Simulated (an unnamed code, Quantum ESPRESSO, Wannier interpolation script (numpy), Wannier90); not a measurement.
# CdAu: intrinsic spin Hall effect, part 2 of 2

How well does CdAu turn a charge current into a spin current?

Quantum ESPRESSO and Wannier90; PBE, plane waves, spinors with spin–orbit coupling; Wannier interpolation.

So far. Step 2 (The state with spin–orbit coupling): The run, held to time reversal, converged; its Fermi energy lies at 17.64 eV on this program's zero.

## (7) Check of the interpolation

Level of this step: PBE plane-wave DFT on spinors with spin-orbit coupling, PseudoDojo norm-conserving fully relativistic potentials; Wannier interpolation (Wannier90).

Before any sum the model is held against the path.

File w.win:

```
(the same file with)
geninterp = true
```

Run with:

```console
$ OMP_NUM_THREADS=1 postw90.x w > geninterp.out
```

Log:

```text
[excerpt: banners, tables of k-points and intermediate centres left out]
                                    SYSTEM
                                    ------
                              Lattice Vectors (Ang)
                    a_1     3.090332   0.000000   0.000000
                    a_2    -1.545166   2.676306   0.000000
                    a_3     0.000000   0.000000   4.601282
                   Unit Cell Volume:      38.05571  (Ang^3)
                        Reciprocal-Space Vectors (Ang^-1)
                    b_1     2.033175   1.173854  -0.000000
                    b_2     0.000000   2.347708   0.000000
                    b_3     0.000000  -0.000000   1.365529
 *----------------------------------------------------------------------------*
 |   Site       Fractional Coordinate          Cartesian Coordinate (Ang)     |
 +----------------------------------------------------------------------------+
 | cd   1   0.00000   0.00000   0.00000   |    0.00000   0.00000   0.00000    |
 | au   1   0.33333   0.66667   0.50000   |   -0.00000   1.78420   2.30064    |
 *----------------------------------------------------------------------------*
 *-------------------------------- POSTW90 -----------------------------------*
 |  Number of Wannier Functions               :                36             |
 |  Number of electrons per state             :                 1             |
 |  Scissor shift applied to conduction bands :             0.000             |
 |  Number of valence bands                   :       not defined             |
 |  Fermi energy (eV)                         :             0.000             |
 |  Output verbosity (1=low, 5=high)          :                 1             |
 |  Timing Level (1=low, 5=high)              :                 1             |
[... cut ...]
 *----------------------------------------------------------------------------*
 *----------------------------------------------------------------------------*
 *------------------------Generic Band Interpolation--------------------------*
 |  Compute Properties at given k-points      :                 T             |
 |  Calculate band gradients                  :                 F             |
 |  Write data into a single file             :                 T             |
 *----------------------------------------------------------------------------*
 *---------------------------------- K-MESH ----------------------------------*
 +----------------------------------------------------------------------------+
 |                    Distance to Nearest-Neighbour Shells                    |
 |                    ------------------------------------                    |
 |          Shell             Distance (Ang^-1)          Multiplicity         |
 |          -----             -----------------          ------------         |
 +----------------------------------------------------------------------------+
 | The b-vectors are chosen automatically                                     |
 | The following shells are used:                       1,  2                 |
 +----------------------------------------------------------------------------+
 |                        Shell   # Nearest-Neighbours                        |
 |                        -----   --------------------                        |
 |                          1               2                                 |
 |                          2               6                                 |
 +----------------------------------------------------------------------------+
 | Completeness relation is fully satisfied [Eq. (B1), PRB 56, 12847 (1997)]  |
 +----------------------------------------------------------------------------+
 |                  b_k Vectors (Ang^-1) and Weights (Ang^2)                  |
 |                  ----------------------------------------                  |
 |            No.         b_k(x)      b_k(y)      b_k(z)        w_b           |
 |            ---        --------------------------------     --------        |
 +----------------------------------------------------------------------------+
 |                           b_k Directions (Ang^-1)                          |
 |                           -----------------------                          |
 |            No.           x           y           z                         |
 |            ---        --------------------------------                     |
 +----------------------------------------------------------------------------+
 Reading restart information from file w.chk :
 written on   at 01:07:21 ... done
 *---------------------------------------------------------------------------*
 |                      Generic Band Interpolation routines                  |
 *---------------------------------------------------------------------------*
 |                                All done.                                  |
 *---------------------------------------------------------------------------*
 *===========================================================================*
 *===========================================================================*
 All done: postw90 exiting
```

Hardware: 1 MPI rank of Intel Xeon 6975P-C (Granite Rapids), shared host.

Wannier model against the run's bands. Electronic bands along the path, in eV, zero at the Fermi level; # counts the bands kept:

```
  point    #11    #12    #13    #14    #15    #16    #17    #18
      Γ  -2.89  -2.89  -1.16  -1.16   2.03   2.03  14.81  14.81
halfway  -3.01  -3.01   1.87   1.87   2.48   2.48   6.96   6.96
      M  -2.26  -2.26  -0.44  -0.44   5.14   5.14   5.74   5.74
halfway  -1.10  -1.07  -0.39  -0.29   4.50   4.61   5.92   6.24
      K   0.05   0.14   0.66   0.76   1.07   1.23   7.56   8.24
halfway  -2.87  -2.87   2.58   2.63   2.67   2.73   6.51   6.59
      Γ  -2.89  -2.89  -1.16  -1.16   2.03   2.03  14.81  14.81
halfway  -3.16  -3.15  -2.93  -2.86   6.14   6.14  15.14  15.14
      A  -3.39  -3.38  -2.92  -2.91  12.27  12.27  12.46  12.46
halfway  -3.13  -3.12  -2.74  -2.74   8.58   8.59   9.08   9.10
      L  -1.60  -1.59  -0.42  -0.41   1.50   1.50   2.02   2.03
```

The same for DFT:

```csv
point,#11,#12,#13,#14,#15,#16,#17,#18
Γ,-2.89,-2.89,-1.16,-1.16,2.03,2.03,13.11,13.11
M,-2.25,-2.25,-0.35,-0.35,4.69,4.69,5.57,5.57
K,-0.08,-0.02,0.46,0.57,0.82,0.96,6.79,7.22
Γ,-2.89,-2.89,-1.16,-1.16,2.03,2.03,13.11,13.11
A,-3.40,-3.40,-2.91,-2.91,9.97,9.97,11.07,11.07
L,-1.49,-1.49,-0.45,-0.45,1.48,1.48,2.02,2.02
```

This step gave:

```yaml
miss_along_the_path_near_the_fermi_energy_r_m_s: 0.0766 eV
miss_along_the_path_near_the_fermi_energy_largest: 0.3216 eV
```

## (8) Interpolation on dense meshes

The spin Berry curvature peaks sharply where spin–orbit coupling splits states near the Fermi energy, so the sum is repeated on finer meshes, and a temperature smooths the occupation step.

A script takes Wannier90's subspace and gauge as they are, with no iterations of its own, and reads the exact spin matrices. Pairs of states closer than 0.02 eV are damped in the spin and orbital sums (the key broadening serves the optics alone). Meshes are rounded to multiples of the Wannier mesh, and the results are averaged over the point group, which imposes its zeros and equalities. The key l_leaves_out drops the listed p shells from the orbital operator. 

File berry.in:

```
seed = w
model = wannier90
reduce_mesh = true
fermi_energy = 17.64349
temperature = 300
threads = 4
electrons = 23
meshes = 30 30 18  60 60 36  95 95 57
outer_window = 7.72 52.72
frozen_window = 7.72 20.64
l_leaves_out = 2 5  # p shells of the metals
broadening = 0.2
plane = -0.5 -0.5 -0.0  1 0 0  0 1 0
plane_points = 61
node_window = 0.2
node_mesh = 14
```

Run with:

```console
$ python berry.py berry.in
```

Log:

```text
Wannier interpolation of Berry-phase quantities

 bands 74, functions 36, k-points 75 (5 5 3), neighbours 8
 states in the outer window: 68 to 73; frozen: 24 to 26
 subspace: Omega_I = 26.5308 A^2 [...]; least singular value of the projections 2.14e-01; [...]; share on the trial orbitals 0.9890
 total spread 33.8376 A^2
   n      centre (A)                     spread (A^2)
   1    0.6943    0.3173   -0.0199     1.0698
   2    0.6944    0.3177   -0.0173     1.0700
   3   -0.0017    0.0626    0.5546     1.0972
   4   -0.0018    0.0565    0.5540     1.0945
   5   -0.6832    0.3450   -0.0207     1.0587
   6   -0.6832    0.3457   -0.0180     1.0588
[...]
sums are averaged over 24 operations of the point group (12 with time reversal)
 Fermi level of the model for 23 electrons at 300 K: 17.6032 eV (-40 meV from the typed one)
 model ready after 5 s

 anomalous Hall conductivity at the Fermi level (S/cm)
   mesh            T = 0: yz          zx          xy    |  T: yz          zx          xy       seconds   points summed
   30   30   18          0.0         0.0         0.0  |         0.0         0.0         0.0       9.2     16200
   60   60   36          0.0         0.0         0.0  |         0.0         0.0         0.0       5.9      9975
   95   95   57          0.0         0.0         0.0  |         0.0         0.0         0.0      17.1     30000
 mesh 30 30 18: spin Hall z:xy x:yz y:zx     580.9     190.5      82.3; orbital     391.2      42.4       3.3; Nernst   0.000   0.000   0.000
 mesh 60 60 36: spin Hall z:xy x:yz y:zx     614.3     175.1      92.4; orbital     414.6      39.3     -33.0; Nernst   0.000   0.000   0.000
 mesh 95 95 57: spin Hall z:xy x:yz y:zx     598.9     140.8      65.0; orbital     410.3      35.7     -26.3; Nernst   0.000   0.000   0.000
 largest part removed by the averaging on the shifted mesh 30 30 18 (noise of model and mesh): ahc 6, shc 51, ohc 8

 at the Fermi level, T = 300 K: states below 23.001, density of states 0.636 /eV a cell
[...]
plasma energies xx yy zz (eV):    8.154    8.154    9.058
[...]
spin Hall conductivity ((hbar/e) S/cm); rows current, columns field
   x         0.0        0.0        0.0
             0.0        0.0      140.8
             0.0      -65.0        0.0
   y         0.0        0.0     -140.8
             0.0        0.0        0.0
            65.0        0.0        0.0
   z         0.0      598.9        0.0
          -598.9        0.0        0.0
             0.0        0.0        0.0
 orbital (atom-centred) Hall conductivity ((hbar/e) S/cm); rows current, columns field
   x         0.0        0.0        0.0
             0.0        0.0       35.7
             0.0       26.3        0.0
   y         0.0        0.0      -35.7
             0.0        0.0        0.0
           -26.3        0.0        0.0
   z         0.0      410.3        0.0
          -410.3        0.0        0.0
             0.0        0.0        0.0
[...]
curvature map on 61 x 61 points: largest |Omega| x y z (A^2)       26.2       25.3      124.1

 touching points of neighbouring bands within 0.2 eV: 1 found (1 s; the search isn't exhaustive)
    k (fractional)              lower band  E-EF (eV)  Chern number
  -0.0007   0.3078  -0.2150       23      -0.165 line or unresolved

 done after 42 s
```

Run time: 42 s. Hardware: 4 threads; peak memory 0.41 GiB.

The model misses the run's bands near the Fermi energy by more than 50 meV r.m.s. or 400 meV, so its sums are not taken as properties.

Numbers from this step:

```yaml
least_singular_value_of_the_projections: 0.2135
miss_along_the_path_near_the_fermi_energy_r_m_s: 0.0766 eV
miss_along_the_path_near_the_fermi_energy_largest: 0.3216 eV
```

## (9) Spin Hall conductivity by postw90

postw90 gives one component by its own formula, as a check of size and sign.

File w.win:

```
(the same file with)
berry = true
berry_task = shc
shc_method = qiao
berry_kmesh = 20 20 12
shc_alpha = 2
shc_beta = 3
shc_gamma = 1
kubo_adpt_smr = false
kubo_smr_fixed_en_width = 0.02
fermi_energy_min = 16.6435
fermi_energy_max = 18.6435
fermi_energy_step = 0.1
```

Run with:

```console
$ OMP_NUM_THREADS=1 mpirun -n 4 postw90.x w > shc.out
```

Log:

```text
[excerpt: banners, tables of k-points and intermediate centres left out]
                                    SYSTEM
                                    ------
                              Lattice Vectors (Ang)
                    a_1     3.090332   0.000000   0.000000
                    a_2    -1.545166   2.676306   0.000000
                    a_3     0.000000   0.000000   4.601282
                   Unit Cell Volume:      38.05571  (Ang^3)
                        Reciprocal-Space Vectors (Ang^-1)
                    b_1     2.033175   1.173854  -0.000000
                    b_2     0.000000   2.347708   0.000000
                    b_3     0.000000  -0.000000   1.365529
 *----------------------------------------------------------------------------*
 |   Site       Fractional Coordinate          Cartesian Coordinate (Ang)     |
 +----------------------------------------------------------------------------+
 | cd   1   0.00000   0.00000   0.00000   |    0.00000   0.00000   0.00000    |
 | au   1   0.33333   0.66667   0.50000   |   -0.00000   1.78420   2.30064    |
 *----------------------------------------------------------------------------*
 *-------------------------------- POSTW90 -----------------------------------*
 |  Number of Wannier Functions               :                36             |
 |  Number of electrons per state             :                 1             |
 |  Scissor shift applied to conduction bands :             0.000             |
 |  Number of valence bands                   :       not defined             |
 |  Fermi energy     :      21 steps from   16.643 to   18.643 eV             |
 |  Output verbosity (1=low, 5=high)          :                 1             |
 |  Timing Level (1=low, 5=high)              :                 1             |
[... cut ...]
 +----------------------------------------------------------------------------+
 | Completeness relation is fully satisfied [Eq. (B1), PRB 56, 12847 (1997)]  |
 +----------------------------------------------------------------------------+
 |                  b_k Vectors (Ang^-1) and Weights (Ang^2)                  |
 |                  ----------------------------------------                  |
 |            No.         b_k(x)      b_k(y)      b_k(z)        w_b           |
 |            ---        --------------------------------     --------        |
 +----------------------------------------------------------------------------+
 |                           b_k Directions (Ang^-1)                          |
 |                           -----------------------                          |
 |            No.           x           y           z                         |
 |            ---        --------------------------------                     |
 +----------------------------------------------------------------------------+
 Reading restart information from file w.chk :
 written on   at 01:07:21 ... done
 Reading overlaps from w.mmn in get_AA_R
 Reading spin matrices from w.spn in get_SS_R : Created
 Reading spin matrices from w.spn in get_SHC_R : Created
 Reading overlaps from w.mmn in get_SHC_R
 Properties calculated in module  b e r r y
   * Spin Hall Conductivity
     Qiao's SHC (Phys.Rev.B 98.214402)
     Fermi energy scan
 Calculation started
   k-points       wall      diff
 Interpolation grid: 20 20 12
 Using fixed smearing
       fixed smearing width    0.020 eV
 Output data files related to Spin Hall conductivity:
   * w-shc-fermiscan.dat
 All done: postw90 exiting
```

T = 0 K, mesh [20, 20, 12]. Table of spin Hall conductivity, x:yz by shift of the Fermi energy, zero at the Fermi energy typed for the model:

```csv
shift of the Fermi energy (eV),"spin Hall conductivity, x:yz ((hbar/e) S/cm)"
-1.000,57.3
-0.900,370
-0.800,223
-0.700,368
-0.600,78.4
-0.500,489
-0.400,170
-0.300,24.9
-0.200,-55.6
-0.100,178
0.000,397
0.100,292
0.200,-4.4
0.300,-36.5
0.400,31.5
0.500,76
0.600,68.6
0.700,36.7
0.800,123
0.900,-205
1.000,228
```

The scan is centred on the Fermi energy typed for the model. At zero temperature and on this coarse mesh it is a rough check.

## (10) Outcome

| Property | Result |
| --- | --- |
| Hall conductivities | none obtained |

In words: No Hall value is taken from this chain: the model missed its limits, as told above.

[Logs and program files are shortened in this print: banners, set-up blocks, solver, clock and traceback lines can be left out without a mark of their own.]

[Logs are printed without paths, hosts, clocks, repeated set-up lines and the standing remarks that a program may print on its own settings, such as how far it seeks lower states.]

[Hosts, paths, dates, database ids (printed as entryN), source tags and the programs' standing remarks are cut or masked in the printed files.]

[Where a cell is said to come from a database of computed structures, the database is the Materials Project.]

[Lattice constants of own cells that a recipe calls measured were typed without a cited source.]

[This study's Quantum ESPRESSO runs used version 7.5.]
